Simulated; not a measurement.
# MgO (Periclase, Fm-3m): mode 4 T1u against carriers, fitted and tested on a withheld row

The database entry behind the starting cell differs from later determinations by our own check (about 0.1 % long), so it need not match the best structure at ambient conditions.

System: MgO (Periclase, Fm-3m), 1 O and 1 Mg in the cell. Cell as run: a = 2.942, b = 2.942, c = 2.942 Å, angles 60.0, 60.0, 60.0°, 2 atoms. From the study “Free carriers and the phonons of MgO (Periclase, Fm-3m)”.

Method: DFT LDA, scalar-relativistic, plane waves, PAW; PAW set soft_1. Settings shared by all rows: cutoff 420 eV. At 2 and 10 × 10²⁰ cm⁻³ the coarser mesh moves the optical modes by up to 0.01 cm⁻¹, a measure of the error left by the mesh there. The response is adiabatic: the carriers follow the ions at once. Where they cannot, as for a zone-centre mode faster than their scattering, measured shifts differ, and line shapes are not given here. The background stands for dopants without their size, scattering or local bonds, and the cell is that of the neutral crystal, although carriers also change the volume at rest, which would shift the modes as well. In a polar crystal the carriers also screen the field of the longitudinal modes, often the largest effect; only modes without that field are treated here.

Electrons count positive and holes negative; without the LO-TO term; modes are tracked from the neutral crystal by their patterns, and those within 0.3 cm⁻¹ of each other stand once; the cell of the neutral crystal is kept and the atoms are relaxed where symmetry leaves them free; all runs use 36×36×36 k points and Fermi-Dirac smearing of 0.03 eV.

Computed values, one withheld:

| carriers (10²⁰ cm⁻³) | mode 4 T1u (cm⁻¹) |
| --- | --- |
| -15 | 409.24 |
| -10 | 408.53 |
| -6 | ? |
| -4 | 407.67 |
| -2 | 407.37 |
| -1 | 407.22 |
| 0 | 407.07 |

Fit the rows given and predict the mode 4 T1u at carriers = -6 10²⁰ cm⁻³.

**Law.** No simple law fixes the shift; it is smooth in the density once the band edge is well sampled, so an empirical parabola is fitted to the doped rows. In symbols, ω = c0 + c1 x + c2 x², x in 10²⁰ cm⁻³, with mode 4 T1u in cm⁻¹.

**Fit.** Least squares on 5 rows gives c0 = 407.073, c1 = -0.14932 and c2 = -3.2971e-4.

| carriers (10²⁰ cm⁻³) | computed | fit | computed − fit |
| --- | --- | --- | --- |
| -15 | 409.24 | 409.239 | 0.001 |
| -10 | 408.53 | 408.533 | -0.003 |
| -4 | 407.67 | 407.665 | 0.005 |
| -2 | 407.37 | 407.370 | 0.000 |
| -1 | 407.22 | 407.222 | -0.002 |

At x = -4 the slope c1 + 2 c2 x is -0.147 cm⁻¹ for each 10²⁰ cm⁻³.

**Prediction.** At carriers = -6 10²⁰ cm⁻³ the law predicts 407.957 cm⁻¹. The computed value is 407.96 cm⁻¹, within one unit of its last digit of the prediction. The row lies between fitted rows, so this is an interpolation. The miss is of the size of the rounding of the printed values.

Measured cost of this study's runs, whether or not they are used above (LDA, MgO, 2 atoms, cutoff 420 eV), all on 8 threads of Arm Neoverse N1, shared host:

| run | charge | k-mesh | runs | wall time |
| --- | --- | --- | --- | --- |
| cell relaxation | 0 | 10×10×10 to 12×12×12 | 2 | 1 to 2.7 s each |
| SCF | 0 to +0.027009 | 36×36×36 | 7 | 3.6 to 3.8 s each |
| DFPT phonons | 0 to +0.027009 | 29×29×29 to 36×36×36 | 9 | 25 to 47 s each |

[Hosts, paths, dates, database ids (printed as entryN), source tags and the programs' standing remarks are cut or masked in the printed files.]
